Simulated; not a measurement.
# The substitutional impurity Bi_C in C (Fd-3m) at charge 0, part 2 of 2

Aim: the structure, spin and electronic states of Bi_C in C (Fd-3m) with charge 0. The model is a cell of 128 host atoms with 1 C taken out and 1 Bi put in.

Plane-wave PAW DFT, PBEsol; relaxation and single points of a defect supercell.

So far: Starting point; Relaxing the atoms, PBEsol.

## (3) Single point on the relaxed structure

Level of this step: plane-wave PAW DFT, PBEsol; single point of a neutral defect supercell on the structure relaxed with PBEsol; PAW set soft_1.

Defect states can disperse in a cell of this size, so the energy is taken again at a 2×2×2 shifted mesh, on the relaxed structure. This run also reports how far each state near the gap is spread, and the spin density at the nuclei.

The sampling is now a 2×2×2 shifted mesh.

Input file q0_M1.point/input.yaml:

```yaml
crystal:
  checkpoint: "../q0_M1.relax.run"
  host: checkpoint
basis:
  ecutwfc: 420
  xc_grid: 2
hamiltonian:
  xc: pbesol
  pseudopotentials: { kind: paw, paw: { folder: soft_1 }, xc_functional: pbe }
kpoints:
  mp_grid: { grid: [2, 2, 2], shift: [0.5, 0.5, 0.5] }
magnetization:
  spin_polarized: true
  initial_magnetization: 1
  spin_locking: { lock_magnetization: hard }
scf:
  occupations: { method: fermi_dirac, width: 0.01 }
  max_iter: 100
output:
  forces: true
  eigenvalues: true
  charged_corrections:
    epsilon: 5.87
    static_epsilon: 5.87
    defect_position: [0.5, 0.5, 0.5]
  eigenstates: { localisation: true }
  populations: true
  efg: {}
checkpoint:
  read: "../q0_M1.relax.run"
  write: "../q0_M1.point.run"
  compress: false
  write_wavefunctions: false
  write_every: 100000
```

Run with:

```
$ dft run input.yaml --threads 4 --pin off --max-ram 7536MiB --backend cpu --events-out ev --progress --plain --runs-dir out
```

Numbers of over 12 decimals in the logs are rounded to 6 here.

Log:

```text
[...]
crystal.checkpoint: the structure is that of <dir>, a `relax` run, at its step 7: its result, under pbesol at a charge of 0 e; 128 atoms read, 0 with a starting moment; crystal.structure_sha256 for this input is
Bi: output.efg is read without spin–orbit coupling, which moves field gradients at and beside such atoms by some per cent and up to a factor of two; PAW files take it under magnetization.noncollinear and magnetization.spin_orbit
[...]
Crystal: 128 atoms, lattice volume = 718.100 Å³
Basis set: ecut = 420 eV, 14163 PW (Γ), exchange–correlation on 144×144×144 points (8 copies of the dense FFT grid, shifted against one another)
Bands: 390, of which v1, the nominal top of the filled ones, is band 262 counted from 1 (261 counted from 0)
Symmetry: 1 space group operations
[...]
k-points: 4 of 8 (time reversal used)
[...]
Stability of the state it starts from, as read at its close in the collinear treatment: not read negative (Ritz values of 1 − χ₀K, real part plus size of imaginary part, from 0.97 to 1.3, by its mixing steps under no symmetry); [...]
Starting moments: Σ|m| = 1 μB on 128 of 128 sites; this step starts from the density that it was given
[...]
iter 1 solved again at ethr=7.55e-6 eV; its pass at ethr=3.10e-3 eV (dr2=3.95e-2 eV) is discarded
[...]
SCF iter   7: F=-43551.034767 eV  HF=-43551.034767 eV  |F-HF|=1.94e-9  |Δ(HF+E_count)|=   5.79e-9  Δρ=5.09e-7 (↑4.83e-7 ↓5.09e-7)  dr2=5.82e-9  dr2_m=1.81e-10  M=1.000 μB ∫|m|=1.034 μB  ethr=1.91e-11  ⟨swp⟩=6.8  Hψ=11356  notcnv=0
SCF 1 converged in 7 iterations: F = -43551.034767 eV  dr2 = 5.82e-9
[...]
SCF converged after 7 iterations
[...]
Magnetization: 1.0000 μB (262.0000 up, 261.0000 down)
Absolute magnetization: 1.0332 μB (∫|ρ↑−ρ↓|, with the PAW one-centre terms)
[...]
Per-site moments (μB) at R_I (Å): [(0.000293132, 0.634172), (0.00029158, 0.633789), (0.000541909, 0.633270), [... 125 left out ...]
Free energy (F): -43551.034767 eV
[...]
Internal energy: -43551.034756 eV  (E = F + TS)
E sigma→0 (E₀):  -43551.034762 eV
Entropy (-TS):   -0.000010 eV (-0.000 meV/atom)
Fermi energy:    17.976415 (↑ 18.128385, ↓ 16.054916) eV
[...]
--- Forces (eV/Å), atoms counted from 1 ---
  atom   1  C      0.03405806     0.03342418     0.03551308
  atom   2  C     -0.03805932    -0.03772550    -0.03867147
  [... 50 atoms left out ...]
  atom  53  C      0.08693876    -0.02089115    -0.02017309
  atom  54  C      0.00268041     0.00688143     0.00997879
  [... 23 atoms left out ...]
  atom  78  C      0.00232285     0.00340661     0.00796331
  [... 4 atoms left out ...]
  atom  83  C     -0.02149426    -0.02010659     0.08641884
  atom  84  C      0.01077765     0.00616208    -0.00253082
  atom  85  Bi     0.05018332     0.05331776     0.06281943
  atom  86  C     -0.07884147    -0.07895083    -0.07807801
  atom  87  C      0.03954008     0.03916022    -0.04642021
  [... 5 atoms left out ...]
  atom  93  C      0.04397396    -0.04764766     0.04313407
  [... 23 atoms left out ...]
  atom 117  C     -0.04530209     0.04286060     0.04414068
  [... 11 atoms left out ...]
  max |Σ_I F_I| component: 3.18e-5 eV/Å
--- PAW observables at the nuclei: V_zz in 10²¹ V/m², potentials from the cell's mean, atoms counted from 1 ---
  [... 104 lines on atoms farther from the defect left out ...]
  atom  53  C  V_zz =    -0.973467   η = 0.0803   by run symmetry: allowed
            electrostatic potential = -419.842895 V   contact ρ = 860.105873 e/Å³   contact ρ_s (e/Å³): all electrons +0.218979, valence +0.213551
  atom  54  C  V_zz =    -2.424081   η = 0.0250   by run symmetry: allowed
[...]
atom  78  C  V_zz =    -2.421640   η = 0.0252   by run symmetry: allowed
[...]
atom  83  C  V_zz =    -0.972308   η = 0.0807   by run symmetry: allowed
[...]
atom  84  C  V_zz =    -2.422680   η = 0.0255   by run symmetry: allowed
[...]
atom  85  Bi V_zz =    +4.266340   η = 0.0167   by run symmetry: allowed
[...]
atom  86  C  V_zz =    -2.227090   η = 0.0002   by run symmetry: allowed
[...]
atom  87  C  V_zz =    -0.923762   η = 0.0309   by run symmetry: allowed
[...]
atom  93  C  V_zz =    -0.923108   η = 0.0302   by run symmetry: allowed
[...]
atom 117  C  V_zz =    -0.922943   η = 0.0307   by run symmetry: allowed
[...]
--- Band table (eV; the first three rows and the last of 8) ---
[...]
[... further k-points left out ...]
--- Löwdin populations: 128 sites ---
  site symbol       q [e]    m [muB]
     0      C      3.9874     0.0008
     1      C      3.9880     0.0008
  [... 50 atoms left out ...]
    52      C      3.9990     0.0082
    53      C      4.2375     0.0968
  [... 23 atoms left out ...]
    77      C      4.2375     0.0963
  [... 4 atoms left out ...]
    82      C      3.9990     0.0082
    83      C      4.2374     0.0968
    84     Bi     13.4498     0.1370
    85      C      4.2355     0.0632
    86      C      3.9955     0.0023
  [... 5 atoms left out ...]
    92      C      3.9955     0.0023
  [... 23 atoms left out ...]
   116      C      3.9955     0.0022
  [... 11 atoms left out ...]
  spilling = 0.003560 (of n_electrons = 523.000000)
```

The job ended after 4.5 min (4 threads of Arm Neoverse V1, shared host; peak memory 5.6 GiB; 16 min of CPU time).

In the SCF lines HF is the Harris–Foulkes energy and dr2 the Hartree energy of the density residual, in eV; the loop may stop once dr2 is under the threshold and the program's other checks hold. Hψ counts applications of the Hamiltonian.

Under PBEsol at a 2×2×2 shifted mesh the largest force component on this structure is 0.13 eV/Å, so it isn't at rest in these settings.

From eigenstates.tsv, first k-point; energies on the run's zero. The participation number counts the atoms that a state is spread over, of 128; bands count from 0.

| spin | band | energy (eV) | occupation | participation | largest share on | share |
| --- | --- | --- | --- | --- | --- | --- |
| down | 255 | 12.998 | 1.00 | 82.9 | C86 | 0.06 |
| down | 256 | 13.369 | 1.00 | 68.0 | C78 | 0.08 |
| down | 257 | 13.369 | 1.00 | 68.1 | C84 | 0.06 |
| down | 258 | 13.742 | 1.00 | 22.1 | C86 | 0.16 |
| down | 259 | 14.182 | 1.00 | 29.4 | C78 | 0.12 |
| down | 260 | 14.182 | 1.00 | 29.4 | C84 | 0.12 |
| down | 261 | 17.921 | 0.00 | 26.6 | Bi85 | 0.11 |
| down | 262 | 18.394 | 0.00 | 106.9 | C46 | 0.02 |
| down | 263 | 18.394 | 0.00 | 106.9 | C83 | 0.02 |
| down | 264 | 18.503 | 0.00 | 122.8 | Bi85 | 0.02 |
| down | 265 | 18.525 | 0.00 | 116.5 | C94 | 0.01 |
| up | 256 | 13.326 | 1.00 | 61.4 | C78 | 0.08 |
| up | 257 | 13.326 | 1.00 | 61.4 | C84 | 0.07 |
| up | 258 | 13.678 | 1.00 | 25.5 | C86 | 0.15 |
| up | 259 | 14.115 | 1.00 | 35.3 | C78 | 0.10 |
| up | 260 | 14.116 | 1.00 | 35.2 | C84 | 0.11 |
| up | 261 | 17.743 | 1.00 | 21.6 | Bi85 | 0.13 |
| up | 262 | 18.379 | 0.00 | 106.1 | C53 | 0.02 |
| up | 263 | 18.379 | 0.00 | 106.1 | C83 | 0.02 |
| up | 264 | 18.480 | 0.00 | 120.8 | Bi85 | 0.02 |
| up | 265 | 18.511 | 0.00 | 116.6 | C87 | 0.01 |
| up | 266 | 18.512 | 0.00 | 116.7 | C88 | 0.01 |

Löwdin populations of the atoms near the centre, and their excess over far atoms of the same element, which can also hold differences between inequivalent host sites (the log counts sites from 0):

| atom | distance from the centre (Å) | electrons | excess |
| --- | --- | --- | --- |
| Bi85 | 0.02 | 13.450 | - |
| C86 | 1.93 | 4.235 | 0.247 |
| C84 | 1.96 | 4.237 | 0.249 |
| C54 | 1.96 | 4.237 | 0.249 |
| C78 | 1.96 | 4.238 | 0.249 |
| C93 | 2.59 | 3.995 | 0.007 |
| C117 | 2.59 | 3.995 | 0.007 |
| C87 | 2.59 | 3.995 | 0.007 |

The largest moments in the atoms' spheres: C54 0.06, C84 0.06, C78 0.05, Bi85 0.04, C86 0.04, C127 0.01 μB.

Contact couplings A = (2/3) μ0 ge μB gN μN ρs / (2S h), for each element's most abundant magnetic isotope:

| atom | isotope | distance from the centre (Å) | contact spin density (e/Å³) | A (MHz) |
| --- | --- | --- | --- | --- |
| Bi85 | 209Bi | 0.02 | 102 | 11083.3 |
| C54 | 13C | 1.96 | 0.261 | 43.6 |
| C84 | 13C | 1.96 | 0.261 | 43.5 |
| C78 | 13C | 1.96 | 0.261 | 43.4 |
| C127 | 13C | 6.15 | 0.238 | 39.6 |
| C83 | 13C | 2.60 | 0.219 | 36.5 |
| C53 | 13C | 2.60 | 0.219 | 36.5 |
| C77 | 13C | 2.60 | 0.218 | 36.3 |
| C61 | 13C | 2.60 | 0.154 | 25.6 |
| C91 | 13C | 2.60 | 0.153 | 25.6 |

From the caveats of place-levels on the PBEsol run of this state at a 2×2×2 shifted mesh, each cut to its opening words:

- charge 0 (1 μB): its moments are held at its close (magnetization.spin_locking), by a field of 0.056 eV a Bohr magneton, and its energy and levels are of the state that this [...]

## (4) Results

```
charge                                                                 : 0
total moment                                                           : 1.00 μB, locked in the input
energy gained in the first finished relaxation of this state as set up : 29.39 eV, from the randomly displaced start
largest displacement from the ideal sites                              : 0.42 Å
neighbours of Bi85                                                     : C 1.95, C 1.95, C 1.95, C 1.95, C 2.58, C 2.58, C 2.58, C 2.60, C 2.60, C 2.60, C 2.60, C 2.61, C 2.61, C 2.61 Å
move of Bi85 off its site                                              : 0.02 Å
states at the filling edge                                             : highest filled above lowest empty
```

At charge 0 the cell relaxes by 29.39 eV from its start (a figure that depends in part on that start) in its first finished relaxation; after the last one (PBEsol) atoms stand up to 0.42 Å from the ideal sites. place-levels (PBEsol) holds charge 0 at 1 μB, and puts (+1/0) at 3.62 eV and (0/−1) at 4.14 eV (with band filling) above the valence top, with a gap of 4.02 eV. The energy fell by 29.389 eV from the randomly displaced start; against the sites as typed, C54 ends farthest off, by 0.42 Å, once the mean shift is taken out. Under PBEsol at a 2×2×2 shifted mesh, the highest filled level lies above the lowest empty one, over k-points or spin channels, under a smearing of 0.01 eV. What this leaves open: PBEsol makes the gap too small and tends to spread out bound carriers; spin–orbit coupling, which can matter with heavy atoms, is left out; force components of up to 0.13 eV/Å remain in a run at the final settings.

[Logs are printed without paths, hosts, clocks, repeated set-up lines and the standing remarks that a program may print on its own settings, such as how far it seeks lower states.]

[Hosts, paths, dates, database ids (printed as entryN), source tags and the programs' standing remarks are cut or masked in the printed files.]

[A defect's name tells the site on which it was built; relaxed atoms can leave that site.]

[For some hosts the program warned that the k-mesh of the response run may be too coarse for force constants and the static dielectric constant; such warnings are not shown here.]
